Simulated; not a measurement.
# ZnSe (F-43m):Zn_Se, thermodynamic levels from a 54-atom cell, part 2 of 2

Wanted: the transition levels of a antisite in ZnSe (F-43m), from a cell of 54 host atoms with 1 Se taken out and 1 Zn put in.

Place-levels on r2SCAN runs: charge-transition levels and formation energies with image-charge correction and potential alignment at the atomic sites; PAW set soft_1.

So far. Step 3 (place-levels, r2SCAN): Under r2SCAN the gap is 1.86 eV, (+2/+1) 1.03, (+1/0) 1.20, (0/−1) 1.75, (−1/−2) 1.91 (outside the gap) (with band filling) eV.

## 3. place-levels, r2SCAN (continued)

Levels between the charges placed, in eV above the valence top:

```csv
,gap (eV),(+2/+1),(+1/0),(0/−1),(−1/−2)
r2SCAN,1.86,1.03,1.20,1.75,1.91
```

Corrections by state:

```csv
charge,moment (μB),image terms and alignment (eV),band filling (eV),ε used,"over the lowest of its charge, as the program ranks them, band filling apart (eV)"
+2,0.0,0.520,-,10.54,0.000
+1,1.0,0.088,-,10.54,0.000
0,0.0,0.000,-,-,0.000
−1,1.0,0.243,-,10.54,0.000
−2,0.0,0.835,-0.618,10.54,0.000
−2,2.0,0.851,-,10.54,0.378
```

The charged structures listed were also run neutral, and place-levels reads from each pair, by the potential or the spins, how wide the charge is by which they differ; that can be the carrier of either run.

```csv
charge,rms radius (Å),spread where it is widest against the cell (Å),wide from (Å),reading
+2,2.6,1.48,1.70,narrow
+1,1.7,1.06,1.70,narrow
−1,1.8,1.77,1.70,wide
−2,1.6,1.65,1.70,narrow
```

The neutral runs of these pairs need not share the spin of the lowest neutral state, and very wide values only mean spread over the cell.

From the program's caveats on the states, each cut to its opening words:

- charge +2, −2: it parts from the run that its charge is read beside by 2 carriers, of which the mean alone is read, by its potential at epsilon 7.48, taken for that of held [...]
- charge +2: its alignment with the host at atomic sites is doubtful: the mean over the far sites moves by -0.1006 eV from their farther parts to their nearer, more than [...]
- charge +1 (1 μB): its alignment with the host at atomic sites is doubtful: the mean over the far sites moves by -0.0549 eV from their farther parts to their nearer, more than [...]
- charge +1 (1 μB), −1 (1 μB), −2 (2 μB): flagged: stability check not made
- charge −1 (1 μB): it parts from the run at its places by a charge that spreads by about 1.8 Å along one vector (1.7 Å or more is wide), by its potential at epsilon 7.48, taken [...]
- charge −2: a band-filling correction moves a carrier to the host's band edge, which changes its energy by -0.618 eV
- charge −2: its alignment with the host at atomic sites is doubtful: the mean over the far sites moves by +0.1061 eV from their farther parts to their nearer, more than [...]
- charge −2: its sublattices stand up to 0.0121 Å off the host's, which by the two runs' forces adds about +0.01 eV to its energy against the host's, and moves the band [...]
- charge −2 (2 μB): its alignment with the host at atomic sites is doubtful: the mean over the far sites moves by +0.1258 eV from their farther parts to their nearer, more than [...]
- charge −2 (2 μB): the host's ions (past the first shell or, of a walk that freed a part, those that it held) aren't shown at rest: they stand up to 0.060 Å off their sites, 0.67 [...]

The host's formation energy from the elements is -0.850 eV per atom; it sets how far the chemical potentials can move.

Limit set by the element alone; other compounds of these elements are not counted. Chemical potentials from the elements' reference states: Se 0.00 eV, Zn -1.70 eV. Formation energies (Se-rich), with the Fermi level at the valence top and at the conduction bottom (gap 1.86 eV):

```csv
charge,at valence top (eV),at conduction bottom (eV),correction included (eV)
+2,4.15,7.87,0.52
+1,5.18,7.04,0.09
0,6.38,6.38,0.00
−1,8.13,6.26,0.24
−2,10.03,6.31,0.22
```

| Fermi level (eV) | lowest formation energy (eV) |
| --- | --- |
| 0.00 | 4.15 |
| 0.17 | 4.48 |
| 0.34 | 4.82 |
| 0.51 | 5.16 |
| 0.68 | 5.50 |
| 0.85 | 5.84 |
| 1.02 | 6.18 |
| 1.19 | 6.36 |
| 1.35 | 6.38 |
| 1.52 | 6.38 |
| 1.69 | 6.38 |
| 1.86 | 6.26 |

Limit set by the element alone; other compounds of these elements are not counted. Chemical potentials from the elements' reference states: Zn 0.00 eV, Se -1.70 eV. Formation energy by charge state (Zn-rich; gap 1.86 eV):

```csv
charge,at valence top (eV),at conduction bottom (eV),correction included (eV)
+2,0.75,4.47,0.52
+1,1.78,3.64,0.09
0,2.98,2.98,0.00
−1,4.73,2.87,0.24
−2,6.64,2.91,0.22
```

```csv
Fermi level (eV),lowest formation energy (eV)
0.00,0.75
0.17,1.09
0.34,1.42
0.51,1.76
0.68,2.10
0.85,2.44
1.02,2.78
1.19,2.96
1.35,2.98
1.52,2.98
1.69,2.98
1.86,2.87
```

## 4. Levels against the band edges, PBEsol

PBEsol on the same structure is run to see how far the result rests on the functional, though not on the errors that semilocal functionals share.

File qm2.pbesol/input.yaml:

```yaml
crystal:
  checkpoint: "../qm2.relax.run"
  host: checkpoint
total_charge: -2
basis:
  ecutwfc: 420
  xc_grid: 2
hamiltonian:
  xc: pbesol
  pseudopotentials: { kind: paw, paw: { folder: soft_1 }, xc_functional: pbe }
kpoints:
  mp_grid: { grid: [2, 2, 2], shift: [0.5, 0.5, 0.5] }
scf:
  occupations: { method: fermi_dirac, width: 0.01 }
  max_iter: 80
output:
  forces: true
  eigenvalues: true
  charged_corrections:
    epsilon: 7.48
    static_epsilon: 10.54
    defect_position: [0.416667, 0.416667, 0.416667]
checkpoint:
  write: "../qm2.pbesol.run"
  compress: false
  write_wavefunctions: false
  write_every: 100000
```

Run time: 4 s. Hardware: 1 × NVIDIA H100 80GB HBM3 with 5 threads of AMD EPYC 7R13 (Zen 3), shared host; peak memory 1.4 GiB; 9.1 s of CPU time.

File levels.pbesol.yaml:

```yaml
host:
  run: host.pbesol.run
states: [qm2.pbesol.run, qm1_M1.pbesol.run, q0.pbesol.run, qp1_M1.pbesol.run, qp2.pbesol.run, qm2_M2.pbesol.run]
geometry_from:
  qm2.pbesol.run: qm2.relax.run
  qm1_M1.pbesol.run: qm1_M1.relax.run
  q0.pbesol.run: q0.relax.run
  qp1_M1.pbesol.run: qp1_M1.relax.run
  qp2.pbesol.run: qp2.relax.run
  qm2_M2.pbesol.run: qm2_M2.relax.run
  host.pbesol.run: host.relax.run
chemical_potentials:
  Se:
    energy: -5424.216155
    dataset: "<sha256 of the dataset>"
  Zn:
    energy: -3280.905506
    dataset: "<sha256 of the dataset>"
```

Command:

```console
$ dft place-levels levels.pbesol.yaml -- --threads 5 --pin off --max-ram 37683MiB
```

Numbers of over 12 decimals in the logs are rounded to 6 here.

Log:

```text
(+2/+1) 0.864 eV above the valence edge, 0.302 eV under the conduction edge
(+1/0) 1.002 eV above the valence edge, 0.165 eV under the conduction edge
[...]
formation energy of charge +2: +2.428 eV with the Fermi level at the valence edge
formation energy of charge +1: +3.293 eV with the Fermi level at the valence edge
formation energy of charge 0: +4.294 eV with the Fermi level at the valence edge
formation energy of charge -1: +5.499 eV with the Fermi level at the valence edge
formation energy of charge -2: +6.665 eV with the Fermi level at the valence edge
  edges by pbesol, gap 1.167 eV; the host is sampled to repeats of 24.03 Å
[... the lines on each state left out ...]
```

Elapsed: 0.3 s, on 5 threads.

Under PBEsol the gap is 1.17 eV, (+2/+1) 0.86, (+1/0) 1.00, (0/−1) 1.20 (outside the gap) (with band filling), (−1/−2) 1.17 (with band filling) eV; the stage before (r2SCAN) gave a gap of 1.86 eV and levels within 0.74 eV of these.

## 5. Side by side

Levels between neighbouring charges, in eV above each run's own valence top:

```csv
,gap (eV),(+2/+1),(+1/0),(0/−1),(−1/−2),GPU time a state at this stage (restarts are quicker than cold starts)
"r2SCAN, 2×2×2 shifted mesh",1.86,1.03,1.20,1.75,1.91,25 s
"PBEsol on r2SCAN structures, 2×2×2 shifted mesh",1.17,0.86,1.00,1.20,1.17,5.2 s
```

## 6. What came out

* gap of the host: 1.86 eV (r2SCAN)
* level (plus 2/plus 1): 1.03 eV above the valence top
* level (plus 1/0): 1.20 eV above the valence top
* level (0/minus 1): 1.75 eV above the valence top
* level (minus 1/minus 2): 1.91 eV above the valence top, past the conduction bottom (2.53 eV above the valence top without the band-filling term)
* lowest of the charges placed, just above the valence top (0.02 eV): +2
* lowest of the charges placed, just below the conduction bottom (0.02 eV): −1
* lowest formation energy at mid-gap of the charges run, Se-rich: 6.01 eV
* lowest formation energy at mid-gap of the charges run, Zn-rich: 2.61 eV

In words: Of the charges placed (−2, −1, 0, +1 and +2), the lowest changes at 1.03 eV (+2/+1), 1.20 eV (+1/0) and 1.75 eV (0/−1) above the valence top, in a gap of 1.86 eV. (0/−1) lies nearer to a band edge than the share of the finite-size correction in it (0.24 eV), and that correction holds for a localised charge alone. (0/−1) lies 0.11 eV from a band edge, less than the doubt on such levels. Charges above +2 were not placed, so these runs say nothing of levels that involve them. States placed: +2 at 0 μB; +1 at 1 μB; 0 at 0 μB; −1 at 1 μB; −2 at 0 μB and 2 μB. Other spin states or structures, where not listed, weren't placed. The program finds carriers beyond a band edge of the host and adds a band-filling term at charge −2 (-0.62 eV); steps to such a charge show no bound level, and a defect level inside a band would be read the same way. The program doubts the alignment of potentials for at least one state, a sign that the cell is small. Limits: r2SCAN makes the gap too small and tends to spread out bound carriers; force components of up to 0.30 eV/Å remain in a run at the final settings.

[Logs are printed without paths, hosts, clocks, repeated set-up lines and the standing remarks that a program may print on its own settings, such as how far it seeks lower states.]

[Hosts, paths, dates, database ids (printed as entryN), source tags and the programs' standing remarks are cut or masked in the printed files.]

[Where a table of states has a column of steps, it counts the stored structures, which are thinned; the runs took as many ionic steps or more.]

[A defect's name tells the site on which it was built; relaxed atoms can leave that site.]

[For some hosts the program warned that the k-mesh of the response run may be too coarse for force constants and the static dielectric constant; such warnings are not shown here.]
